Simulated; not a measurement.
# Charge state −1 of Br_N in GaN (F-43m)

Aim: the structure, spin and electronic states of Br_N in GaN (F-43m) with charge −1. The model is a cell of 54 host atoms with 1 N taken out and 1 Br put in.

Calculated with an electronic-structure code; plane-wave PAW DFT, r2SCAN; relaxation and single points of a defect supercell at fixed charge in a uniform background.

## 1. The structure

The cell holds 54 atoms: 27 Ga, 26 N and 1 Br. Its edges and angles: a = 9.542 Å, b = 9.542 Å, c = 9.542 Å, α = 60.0°, β = 60.0°, γ = 60.0°. It derives from GaN (space group F-43m). Nearest the centre at fractional (0.417, 0.417, 0.417): Br28 at 0.00 Å, Ga29 at 1.95 Å, Ga45 at 1.95 Å, Ga33 at 1.95 Å, Ga27 at 1.95 Å, N46 at 3.18 Å, N34 at 3.18 Å, N16 at 3.18 Å. The cell carries charge −1.

Coordinates:

```xyz
54
Lattice="0.0000 6.7473 6.7473 6.7473 0.0000 6.7473 6.7473 6.7473 0.0000" Properties=species:S:1:pos:R:3 pbc="T T T"
Ga    0.0000    0.0000    0.0000
N     1.1245    1.1245    1.1245
Ga    2.2491    2.2491    0.0000
N     3.3736    3.3736    1.1245
Ga    4.4982    4.4982    0.0000
N     5.6227    5.6227    1.1245
Ga    2.2491    0.0000    2.2491
N     3.3736    1.1245    3.3736
Ga    4.4982    2.2491    2.2491
N     5.6227    3.3736    3.3736
Ga    6.7473    4.4982    2.2491
N     7.8718    5.6227    3.3736
Ga    4.4982    0.0000    4.4982
N     5.6227    1.1245    5.6227
Ga    6.7473    2.2491    4.4982
N     7.8718    3.3736    5.6227
Ga    8.9964    4.4982    4.4982
N    10.1209    5.6227    5.6227
Ga    0.0000    2.2491    2.2491
N     1.1245    3.3736    3.3736
Ga    2.2491    4.4982    2.2491
N     3.3736    5.6227    3.3736
Ga    4.4982    6.7473    2.2491
N     5.6227    7.8718    3.3736
Ga    2.2491    2.2491    4.4982
N     3.3736    3.3736    5.6227
Ga    4.4982    4.4982    4.4982
Br    5.6227    5.6227    5.6227
Ga    6.7473    6.7473    4.4982
N     7.8718    7.8718    5.6227
Ga    4.4982    2.2491    6.7473
N     5.6227    3.3736    7.8718
Ga    6.7473    4.4982    6.7473
N     7.8718    5.6227    7.8718
Ga    8.9964    6.7473    6.7473
N    10.1209    7.8718    7.8718
Ga    0.0000    4.4982    4.4982
N     1.1245    5.6227    5.6227
Ga    2.2491    6.7473    4.4982
N     3.3736    7.8718    5.6227
Ga    4.4982    8.9964    4.4982
N     5.6227   10.1209    5.6227
Ga    2.2491    4.4982    6.7473
N     3.3736    5.6227    7.8718
Ga    4.4982    6.7473    6.7473
N     5.6227    7.8718    7.8718
Ga    6.7473    8.9964    6.7473
N     7.8718   10.1209    7.8718
Ga    4.4982    4.4982    8.9964
N     5.6227    5.6227   10.1209
Ga    6.7473    6.7473    8.9964
N     7.8718    7.8718   10.1209
Ga    8.9964    8.9964    8.9964
N    10.1209   10.1209   10.1209
```

The host's dielectric constants go in as inputs: 6.00 for the electrons alone, 10.56 with the ions, computed on the host (DFPT, PBEsol, on the r2SCAN cell), and a cell off the functional's own equilibrium shifts the ionic part.

The cell's shortest repeat is 9.5 Å.

The total moment is held at 1 μB.

## 2. Relaxing the atoms, r2SCAN

Each atom starts 0.05 Å or so off its site in a random direction: a symmetric start keeps its symmetry, and would miss off-centre moves and Jahn–Teller distortions. Forces are taken on a 2×2×2 shifted mesh. The cell holds 1 electron more than the neutral one, with a uniform background that keeps it neutral on the whole. The electron count is odd, so at least one spin is unpaired; this run locks the moment at 1 μB.

qm1_M1.relax/input.yaml reads:

```yaml
crystal:
  lattice:
    - [0.0, 6.74729083, 6.74729083]
    - [6.74729083, 0.0, 6.74729083]
    - [6.74729083, 6.74729083, 0.0]
  atoms:
    - { symbol: Ga, position: [0.0, 0.0, 0.0] }
    - { symbol: "N", position: [0.08333333, 0.08333333, 0.08333333] }
    - { symbol: Ga, position: [0.0, 0.0, 0.33333333] }
    - { symbol: "N", position: [0.08333333, 0.08333333, 0.41666667] }
    - { symbol: Ga, position: [0.0, 0.0, 0.66666667] }
    - { symbol: "N", position: [0.08333333, 0.08333333, 0.75] }
    - { symbol: Ga, position: [0.0, 0.33333333, 0.0] }
    - { symbol: "N", position: [0.08333333, 0.41666667, 0.08333333] }
    - { symbol: Ga, position: [0.0, 0.33333333, 0.33333333] }
    - { symbol: "N", position: [0.08333333, 0.41666667, 0.41666667] }
    - { symbol: Ga, position: [0.0, 0.33333333, 0.66666667] }
    - { symbol: "N", position: [0.08333333, 0.41666667, 0.75] }
    - { symbol: Ga, position: [0.0, 0.66666667, 0.0] }
    - { symbol: "N", position: [0.08333333, 0.75, 0.08333333] }
    - { symbol: Ga, position: [0.0, 0.66666667, 0.33333333] }
    - { symbol: "N", position: [0.08333333, 0.75, 0.41666667] }
    - { symbol: Ga, position: [0.0, 0.66666667, 0.66666667] }
    - { symbol: "N", position: [0.08333333, 0.75, 0.75] }
    - { symbol: Ga, position: [0.33333333, 0.0, 0.0] }
    - { symbol: "N", position: [0.41666667, 0.08333333, 0.08333333] }
    - { symbol: Ga, position: [0.33333333, 0.0, 0.33333333] }
    - { symbol: "N", position: [0.41666667, 0.08333333, 0.41666667] }
    - { symbol: Ga, position: [0.33333333, 0.0, 0.66666667] }
    - { symbol: "N", position: [0.41666667, 0.08333333, 0.75] }
    - { symbol: Ga, position: [0.33333333, 0.33333333, 0.0] }
    - { symbol: "N", position: [0.41666667, 0.41666667, 0.08333333] }
    - { symbol: Ga, position: [0.33333333, 0.33333333, 0.33333333] }
    - { symbol: Br, position: [0.41666667, 0.41666667, 0.41666667] }
    - { symbol: Ga, position: [0.33333333, 0.33333333, 0.66666667] }
    - { symbol: "N", position: [0.41666667, 0.41666667, 0.75] }
    - { symbol: Ga, position: [0.33333333, 0.66666667, 0.0] }
    - { symbol: "N", position: [0.41666667, 0.75, 0.08333333] }
    - { symbol: Ga, position: [0.33333333, 0.66666667, 0.33333333] }
    - { symbol: "N", position: [0.41666667, 0.75, 0.41666667] }
    - { symbol: Ga, position: [0.33333333, 0.66666667, 0.66666667] }
    - { symbol: "N", position: [0.41666667, 0.75, 0.75] }
    - { symbol: Ga, position: [0.66666667, 0.0, 0.0] }
    - { symbol: "N", position: [0.75, 0.08333333, 0.08333333] }
    - { symbol: Ga, position: [0.66666667, 0.0, 0.33333333] }
    - { symbol: "N", position: [0.75, 0.08333333, 0.41666667] }
    - { symbol: Ga, position: [0.66666667, 0.0, 0.66666667] }
    - { symbol: "N", position: [0.75, 0.08333333, 0.75] }
    - { symbol: Ga, position: [0.66666667, 0.33333333, 0.0] }
    - { symbol: "N", position: [0.75, 0.41666667, 0.08333333] }
    - { symbol: Ga, position: [0.66666667, 0.33333333, 0.33333333] }
    - { symbol: "N", position: [0.75, 0.41666667, 0.41666667] }
    - { symbol: Ga, position: [0.66666667, 0.33333333, 0.66666667] }
    - { symbol: "N", position: [0.75, 0.41666667, 0.75] }
    - { symbol: Ga, position: [0.66666667, 0.66666667, 0.0] }
    - { symbol: "N", position: [0.75, 0.75, 0.08333333] }
    - { symbol: Ga, position: [0.66666667, 0.66666667, 0.33333333] }
    - { symbol: "N", position: [0.75, 0.75, 0.41666667] }
    - { symbol: Ga, position: [0.66666667, 0.66666667, 0.66666667] }
    - { symbol: "N", position: [0.75, 0.75, 0.75] }
  host:
    repeats: [3, 3, 3]
    atoms:
      - { symbol: Ga, position: [0.0, 0.0, 0.0] }
      - { symbol: "N", position: [0.25, 0.25, 0.25] }
total_charge: -1
basis:
  ecutwfc: 500
  xc_grid: 2
hamiltonian:
  xc: r2scan
  pseudopotentials: { kind: paw, paw: { folder: soft_1 } }
kpoints:
  mp_grid: { grid: [2, 2, 2], shift: [0.5, 0.5, 0.5] }
magnetization:
  spin_polarized: true
  initial_magnetization: 1
  spin_locking: { lock_magnetization: hard }
scf:
  occupations: { method: fixed }
  max_iter: 60
output:
  forces: true
  charged_corrections:
    epsilon: 6.0
    static_epsilon: 10.56
    defect_position: [0.416667, 0.416667, 0.416667]
relax:
  f_tol: 0.02
  max_steps: 80
  random_displacement: { amplitude: 0.05, seed: 2615 }
checkpoint:
  write: "../qm1_M1.relax.run"
  compress: false
  write_wavefunctions: true
  write_every: 100000
```

On the command line:

```
$ dft run input.yaml --threads 4 --pin off --max-ram 15073MiB --backend cpu --events-out ev --progress --plain --runs-dir out
```

Numbers of over 12 decimals in the logs are rounded to 6 here.

Log:

```text
[... repeated set-up lines and file paths are left out, and long positions are rounded to six places ...]
Warning: This run holds its total moment fixed (magnetization.spin_locking.lock_magnetization: hard) and mixes its density by anderson or broyden (scf.mixing.algorithm, typed or taken by auto). [...]
Engine: dft, aarch64-unknown-linux-gnu
Pseudopotentials: kind: paw
Pseudopotential: Ga, paw, valence charge 13, recommended cutoff 500 eV (meta_gga), soft_1/Ga.paw
Pseudopotential: N, paw, valence charge 5, recommended cutoff 500 eV (meta_gga), soft_1/N.paw
Pseudopotential: Br, paw, valence charge 7, recommended cutoff 500 eV (meta_gga), soft_1/Br.paw
Functional definition: r2SCAN
  parameter k0 = 0.174
  parameter k1 = 0.065
  parameter a1 = 4.9479
  exchange = r2scan_x(k0 = k0, k1 = k1, a1 = a1)
  correlation = r2scan_c
Crystal: 54 atoms, lattice volume = 614.353 Å³
Basis set: ecut = 500 eV, 15593 PW (Γ), exchange–correlation on 144×144×144 points (8 copies of the dense FFT grid, shifted against one another)
Bands: 299, of which v1, the nominal top of the filled ones, is band 245 counted from 1 (244 counted from 0)
Symmetry: 1 space group operations
k-points: 4 of 8 (time reversal used)
Non-local potential: Ga, projectors of the file, l = 0: 2, l = 1: 2, l = 2: 3, l = 3: 1
Non-local potential: N, projectors of the file, l = 0: 2, l = 1: 2, l = 2: 1
Non-local potential: Br, projectors of the file, l = 0: 2, l = 1: 2, l = 2: 2
PAW form: soft (Blöchl's): semilocal exchange-correlation on the pseudo side does not see the compensation charge
PAW frozen core: Ga, regenerated for the run's functional (the file was generated under x = pbe(κ = 0.804, μ = 0.219515), c = pbe(β = 0.066725))
PAW frozen core: N, regenerated for the run's functional (the file was generated under x = pbe(κ = 0.804, μ = 0.219515), c = pbe(β = 0.066725))
PAW frozen core: Br, regenerated for the run's functional (the file was generated under x = pbe(κ = 0.804, μ = 0.219515), c = pbe(β = 0.066725))
PAW one-centre angular grid: Ga, 590 points (default); XC on 160 Gauss nodes
PAW one-centre angular grid: N, 302 points (default); XC on 160 Gauss nodes
PAW one-centre angular grid: Br, 302 points (default); XC on 160 Gauss nodes
Initial density: superposition of atomic densities (chi_scale 0.1, normalization cell, long waves kept (reshape's long-wave potential 0.02 eV rms))
Starting moments: Σ|m| = 1 μB on 54 of 54 sites
Initial wavefunctions: pseudopotential atomic-orbital guess
Functional: x = r2scan, c = r2scan; τ floored in thin density (d = 2e-4 eV/Å³)
SCF iter   1: F=—  HF=-115152.261448 eV  |F-HF|=—  |Δ(HF+E_count)|=         —  Δρ=5.64e-2 (↑5.44e-2 ↓5.64e-2)  dr2=7.83e1  dr2_τ=2.03e0  dr2_m=2.54e-2  M=1.000 μB ∫|m|=1.032 μB  β_m=1.20  ethr=3.10e-3  ⟨swp⟩=4.0  Hψ=6388  notcnv=0  defer=406
preconditioner: auto → Resta (q_TF=auto, 2.626 Å⁻¹)  ε∞=4.5  [insulator: Δε(μ)=0.213 eV  Ē_g=17.777 eV  n_scr=168 (ndim 8)  ℏωp=33.1 eV  f_vac=0.000  ε∞_Penn≈4.5]
spin=Collinear: Resta preconditioning applied to the charge; magnetization (m = ρ↑ − ρ↓) channel mixes plain (no charge-response kernel on spin).
SCF iter   2: F=—  HF=-115140.227703 eV  |F-HF|=—  |Δ(HF+E_count)|=    1.20e1  Δρ=3.47e-2 (↑3.47e-2 ↓3.43e-2)  dr2=2.54e1  dr2_τ=1.16e-1  dr2_m=1.37e-2  M=1.000 μB ∫|m|=1.024 μB  β_m=1.20  ethr=3.10e-3  ⟨swp⟩=2.8  Hψ=4527  notcnv=0  defer=410  κ⁻¹=1.0e0(r=1)
SCF iter   3: F=—  HF=-115138.131050 eV  |F-HF|=—  |Δ(HF+E_count)|=    2.10e0  Δρ=1.81e-2 (↑1.65e-2 ↓1.81e-2)  dr2=3.74e0  dr2_τ=2.62e-2  dr2_m=1.73e-2  M=1.000 μB ∫|m|=1.043 μB  β_m=1.20  ethr=3.10e-3  ⟨swp⟩=3.0  Hψ=4498  notcnv=0  defer=412  κ⁻¹=7.1e-2(r=2)
SCF iter   4: F=—  HF=-115138.218067 eV  |F-HF|=—  |Δ(HF+E_count)|=   8.70e-2  Δρ=1.12e-2 (↑1.12e-2 ↓1.08e-2)  dr2=1.60e0  dr2_τ=1.26e-2  dr2_m=1.81e-3  M=1.000 μB ∫|m|=1.184 μB  β_m=1.20  ethr=7.64e-4  ⟨swp⟩=2.4  Hψ=2409  notcnv=0  defer=420  κ⁻¹=1.0e-2(r=3)
SCF iter   5: F=—  HF=-115138.190902 eV  |F-HF|=—  |Δ(HF+E_count)|=   2.72e-2  Δρ=2.23e-3 (↑2.23e-3 ↓1.72e-3)  dr2=7.48e-2  dr2_τ=6.77e-4  dr2_m=3.05e-3  M=1.000 μB ∫|m|=1.407 μB  β_m=1.20  ethr=3.28e-4  ⟨swp⟩=2.6  Hψ=2755  notcnv=0  defer=419  κ⁻¹=1.1e-3(r=4)
SCF iter   6: F=—  HF=-115138.216387 eV  |F-HF|=—  |Δ(HF+E_count)|=   2.55e-2  Δρ=1.64e-3 (↑1.54e-3 ↓1.64e-3)  dr2=3.14e-2  dr2_τ=2.27e-4  dr2_m=1.73e-4  M=1.000 μB ∫|m|=1.343 μB  β_m=1.20  ethr=1.53e-5  ⟨swp⟩=2.6  Hψ=3974  notcnv=0  defer=420  κ⁻¹=2.7e-4(r=5)
SCF iter   7: F=—  HF=-115138.240454 eV  |F-HF|=—  |Δ(HF+E_count)|=   2.41e-2  Δρ=8.77e-4 (↑8.77e-4 ↓8.18e-4)  dr2=7.29e-3  dr2_τ=6.37e-5  dr2_m=1.48e-4  M=1.000 μB ∫|m|=1.260 μB  β_m=1.20  ethr=6.43e-6  ⟨swp⟩=3.1  Hψ=3989  notcnv=0  defer=420  κ⁻¹=4.9e-5(r=6)
SCF iter   8: F=—  HF=-115138.245129 eV  |F-HF|=—  |Δ(HF+E_count)|=   4.68e-3  Δρ=2.96e-4 (↑2.68e-4 ↓2.96e-4)  dr2=1.13e-3  dr2_τ=6.63e-6  dr2_m=2.46e-5  M=1.000 μB ∫|m|=1.259 μB  β_m=1.20  ethr=1.49e-6  ⟨swp⟩=2.0  Hψ=4420  notcnv=0  defer=420  κ⁻¹=1.8e-5(r=7)
SCF iter   9: F=—  HF=-115138.245194 eV  |F-HF|=—  |Δ(HF+E_count)|=   6.50e-5  Δρ=1.37e-4 (↑1.37e-4 ↓1.15e-4)  dr2=2.19e-4  dr2_τ=1.69e-6  dr2_m=4.84e-6  M=1.000 μB ∫|m|=1.270 μB  β_m=1.20  ethr=2.31e-7  ⟨swp⟩=2.2  Hψ=3965  notcnv=0  defer=420  κ⁻¹=4.5e-6(r=8)
[...]
relax step  17: F+E_penalty+E_count = -115150.16980764 eV  Δ(F+E_penalty+E_count) = -2.519e-3 eV  max|allowed force component| = 2.165e-2 eV/Å  Δτ_max = 0.0105 Å  (10 SCF iters, accepted)
[...]
relax step  18: F+E_penalty+E_count = -115150.16992509 eV  Δ(F+E_penalty+E_count) = -1.175e-4 eV  max|allowed force component| = 5.433e-3 eV/Å  Δτ_max = 0.0022 Å  (8 SCF iters, accepted)
NSCF: frozen V_eff on 4 k-points
the band table was solved once a step of the walk had ended and its energy, with any forces and stress, was formed, with the checks that follow a solve (9311 applications of the Hamiltonian). They found nothing against the state; [...]
iter 1 solved again at ethr=1.18e-12 eV; its pass at ethr=3.10e-3 eV (dr2=5.76e-9 eV) is discarded
SCF iter   1: F=—  HF=-115150.169925 eV  |F-HF|=—  |Δ(HF+E_count)|=         —  Δρ=5.19e-7 (↑5.19e-7 ↓5.11e-7)  dr2=5.75e-9  dr2_τ=3.44e-11  dr2_m=1.91e-11  M=1.000 μB ∫|m|=1.128 μB  β_m=1.20  ethr=1.18e-12  ⟨swp⟩=2.0  Hψ=8596  notcnv=0
SCF iter   2: F=-115150.169925 eV  HF=-115150.169925 eV  |F-HF|=5.68e-9  |Δ(HF+E_count)|=   5.85e-9  Δρ=4.02e-7 (↑3.95e-7 ↓4.02e-7)  dr2=3.51e-9  dr2_τ=1.93e-11  dr2_m=1.73e-12  M=1.000 μB ∫|m|=1.128 μB  ethr=1.18e-12  ⟨swp⟩=2.0  Hψ=4380  notcnv=0
SCF 19 converged in 2 iterations: F = -115150.169925 eV  dr2 = 3.51e-9
NSCF: frozen V_eff on 4 k-points
the band table was solved once a step of the walk had ended and its energy, with any forces and stress, was formed, with the checks that follow a solve (6999 applications of the Hamiltonian). They found nothing against the state; [...]
SCF converged after 2 iterations
Stability not checked: this state was not tested for a lower state beside it, because the mixer in use, unlike msr1, does not test its closes by its own steps (another_mixer; see scf.mixing.algorithm and scf.lower_state_search)
Magnetization: 1.0000 μB (245.0000 up, 244.0000 down)
Absolute magnetization: 1.1341 μB (∫|ρ↑−ρ↓|, with the PAW one-centre terms)
Spin contamination: 0.0121 ħ² per cell (⟨S²⟩ above its minimum at these occupations)
Per-site moments (μB) at R_I (Å): [(0.0011994, 0.796505), (0.037617, 0.796505), (0.00527249, 0.788768), [... 51 left out ...]
Free energy (F): -115150.169925 eV
Harris-Foulkes:  -115150.169925 eV  (|F-HF|=5.68e-9)
Internal energy: -115150.169925 eV  (E = F + TS)
E sigma→0 (E₀):  -115150.169925 eV
Fermi energy:    12.842196 (↑ 12.842196, ↓ 12.642780) eV
--- Per-component energies (eV) ---
  E_band       = -268.709558
  E_kinetic    = 6545.977939
  E_local      = -38660.062259  (includes V_loc(G=0)·N_el)
  E_nonlocal   = -1413.319402
  E_hartree    = 24539.422686
  E_xc         = -3277.410135
  E_vxc        = -3851.593474  (∫ρ·V_xc dr)
  E_paw        = -60019.089955  (= ΣΔE_a)
  E_vpaw       = -12177.511259  (= ΣTr[D̂ρ^β])
  E_aug_tail   = 0.000692  (compensation charges beyond the density's cutoff)
  E_vtau       = 208.952160  (kinetic-family band-sum trace: ∫τ·v_τ [+ j·A + Jᵃ·Aᵃ] dr)
  E_ewald      = -42847.129848
  E_core_change = -18.559642  (= ΣΔE_core)
  E_smearing   = -0.000000  (= −TS)
  E_closure    = 0.000000  (closes the sum)
  E_deformation_potential = -18.358635  (in the stress; not in F)
  Σ components = -115150.169925   (vs F -115150.169925, Δ=0.00e0)
--- Forces (eV/Å), atoms counted from 1 ---
  atom   1  Ga    -0.00100649     0.00064744     0.00125951
  atom   2  N      0.00131039    -0.00069410    -0.00001402
  [... 9 atoms left out ...]
  atom  12  N     -0.00069231     0.00015288     0.00038055
  [... 3 atoms left out ...]
  atom  16  N     -0.00165643     0.00102157    -0.00184799
  [... 10 atoms left out ...]
  atom  27  Ga    -0.00001608    -0.00123307    -0.00223153
  atom  28  Br     0.00249234    -0.00232126    -0.00520595
  atom  29  Ga     0.00085461    -0.00015050    -0.00385147
  atom  30  N      0.00012140     0.00000291    -0.00047677
  [... 2 atoms left out ...]
  atom  33  Ga     0.00440174    -0.00427119     0.00080589
  atom  34  N     -0.00085112     0.00105431    -0.00066181
  [... 10 atoms left out ...]
  atom  45  Ga    -0.00275194     0.00403596     0.00233797
  atom  46  N     -0.00012255     0.00130056     0.00139302
  [... 8 atoms left out ...]
  max |Σ_I F_I| component: 4.02e-3 eV/Å
--- Charged-cell corrections in eV (Makov–Payne, q = -1.000 e, ε = 10.560) ---
  F (periodic)     = -115150.169925  (uncorrected; the corrections below are reported, never added to it)
  E_corr1          = +0.231646  (monopole, q²α_M/2εL)
  F Makov-Payne    = -115149.938279  (F + E_corr1; no measured alignment; for a localised charge, not one spread in a band: unchecked)
  no potential alignment in this run, which stands beside a crystal: run the host's input off dft write-host-input, and read the two finished runs by dft place-levels (neither reads a slab, a wire or a sheet, whose cell leaves a vacuum)
--- Band table (eV; the first three rows and the last of 8) ---
  k-point 0 ↑: bands = ["-7.5354", "-6.9650", "-6.6398", "-6.5810", [... 291 left out ...] "19.3956", "19.6543", "19.7167", "20.0002"]
  k-point 1 ↑: bands = ["-7.4827", "-6.9466", "-6.7269", "-6.6195", [... 291 left out ...] "19.1067", "19.3567", "19.4156", "19.5443"]
  [... further k-points left out ...]
--- Relaxed structure (18 steps of the walk, 15 accepted, 0 SCFs on fresh bases) ---
  F+E_penalty+E_count = -115150.16992509 eV   max|allowed force component| = 5.433e-3 eV/Å
  atoms:
    - { symbol: Ga, position: [-0.001041, -0.000184, -0.000865] }
    - { symbol: N, position: [0.086426, 0.079970, 0.079296] }
    [... 9 atoms left out ...]
    - { symbol: N, position: [0.079397, 0.417498, 0.753372] }
    [... 3 atoms left out ...]
    - { symbol: N, position: [0.079410, 0.754051, 0.416810] }
    [... 10 atoms left out ...]
    - { symbol: Ga, position: [0.298939, 0.302666, 0.301981] }
    - { symbol: Br, position: [0.423494, 0.407978, 0.407295] }
    - { symbol: Ga, position: [0.317532, 0.320295, 0.714102] }
    - { symbol: N, position: [0.416310, 0.417626, 0.755896] }
    [... 2 atoms left out ...]
    - { symbol: Ga, position: [0.317556, 0.714732, 0.319613] }
    - { symbol: N, position: [0.416303, 0.756579, 0.416937] }
    [... 10 atoms left out ...]
    - { symbol: Ga, position: [0.748105, 0.308334, 0.307634] }
    - { symbol: N, position: [0.752484, 0.422054, 0.421365] }
    [... 8 atoms left out ...]
```

Wall time 45 min (4 threads of Arm Neoverse V1, shared host); peak memory 6.1 GiB; 2.8 h of CPU time.

Relaxation path:

| step | energy less that of the first step (eV) | largest force component (eV/Å) |
| --- | --- | --- |
| 1 | 0.0000 | 9.3178 |
| 2 | -7.0700 | 3.9481 |
| 3 | -10.6149 | 1.5040 |
| 4 | -11.5110 | 0.3382 |
| 5 | -11.6301 | 0.3908 |
| 6 | -11.1219 | 1.0529 |
| 7 | -11.7239 | 0.2728 |
| 8 | -11.7501 | 0.2056 |
| 9 | -11.7723 | 0.3046 |
| 10 | -11.8288 | 0.3455 |
| 11 | -11.5036 | 1.0991 |
| 12 | -11.8558 | 0.2344 |
| 13 | -11.8867 | 0.1931 |
| 14 | -11.9113 | 0.1581 |
| 15 | -11.9219 | 0.0631 |
| 16 | -11.9035 | 0.1983 |
| 17 | -11.9244 | 0.0216 |
| 18 | -11.9245 | 0.0054 |

Relaxation steps 6, 11, 16 were tried and not accepted.

The atoms that moved most (Å, from the sites as typed, ahead of the random displacement, the mean shift of all atoms taken out):

| atom | dx | dy | dz | length |
| --- | --- | --- | --- | --- |
| Ga27 | -0.417 | -0.440 | -0.440 | 0.749 |
| Ga45 | -0.341 | 0.380 | 0.380 | 0.636 |
| Ga29 | 0.233 | 0.217 | -0.196 | 0.374 |
| Ga33 | 0.233 | -0.195 | 0.217 | 0.373 |
| Br28 | -0.121 | -0.013 | -0.013 | 0.122 |
| N10 | 0.116 | -0.026 | -0.026 | 0.122 |
| Ga9 | -0.101 | 0.036 | 0.036 | 0.113 |
| N26 | -0.014 | -0.029 | 0.107 | 0.112 |

The largest force component ends at 0.0054 eV/Å, within the tolerance of 0.02 eV/Å. The energy fell by 11.92 eV, counted from the randomly displaced start.

Neighbours of Br28 at the end:

| atom | distance (Å) |
| --- | --- |
| Ga33 | 2.393 |
| Ga29 | 2.394 |
| Ga45 | 2.533 |
| Ga27 | 2.614 |
| N26 | 3.119 |
| N22 | 3.120 |
| N44 | 3.142 |
| N40 | 3.142 |

[end of part 1 of 2]

[Logs are printed without paths, hosts, clocks, repeated set-up lines and the standing remarks that a program may print on its own settings, such as how far it seeks lower states.]

[Hosts, paths, dates, database ids (printed as entryN), source tags and the programs' standing remarks are cut or masked in the printed files.]

[A defect's name tells the site on which it was built; relaxed atoms can leave that site.]

[For some hosts the program warned that the k-mesh of the response run may be too coarse for force constants and the static dielectric constant; such warnings are not shown here.]
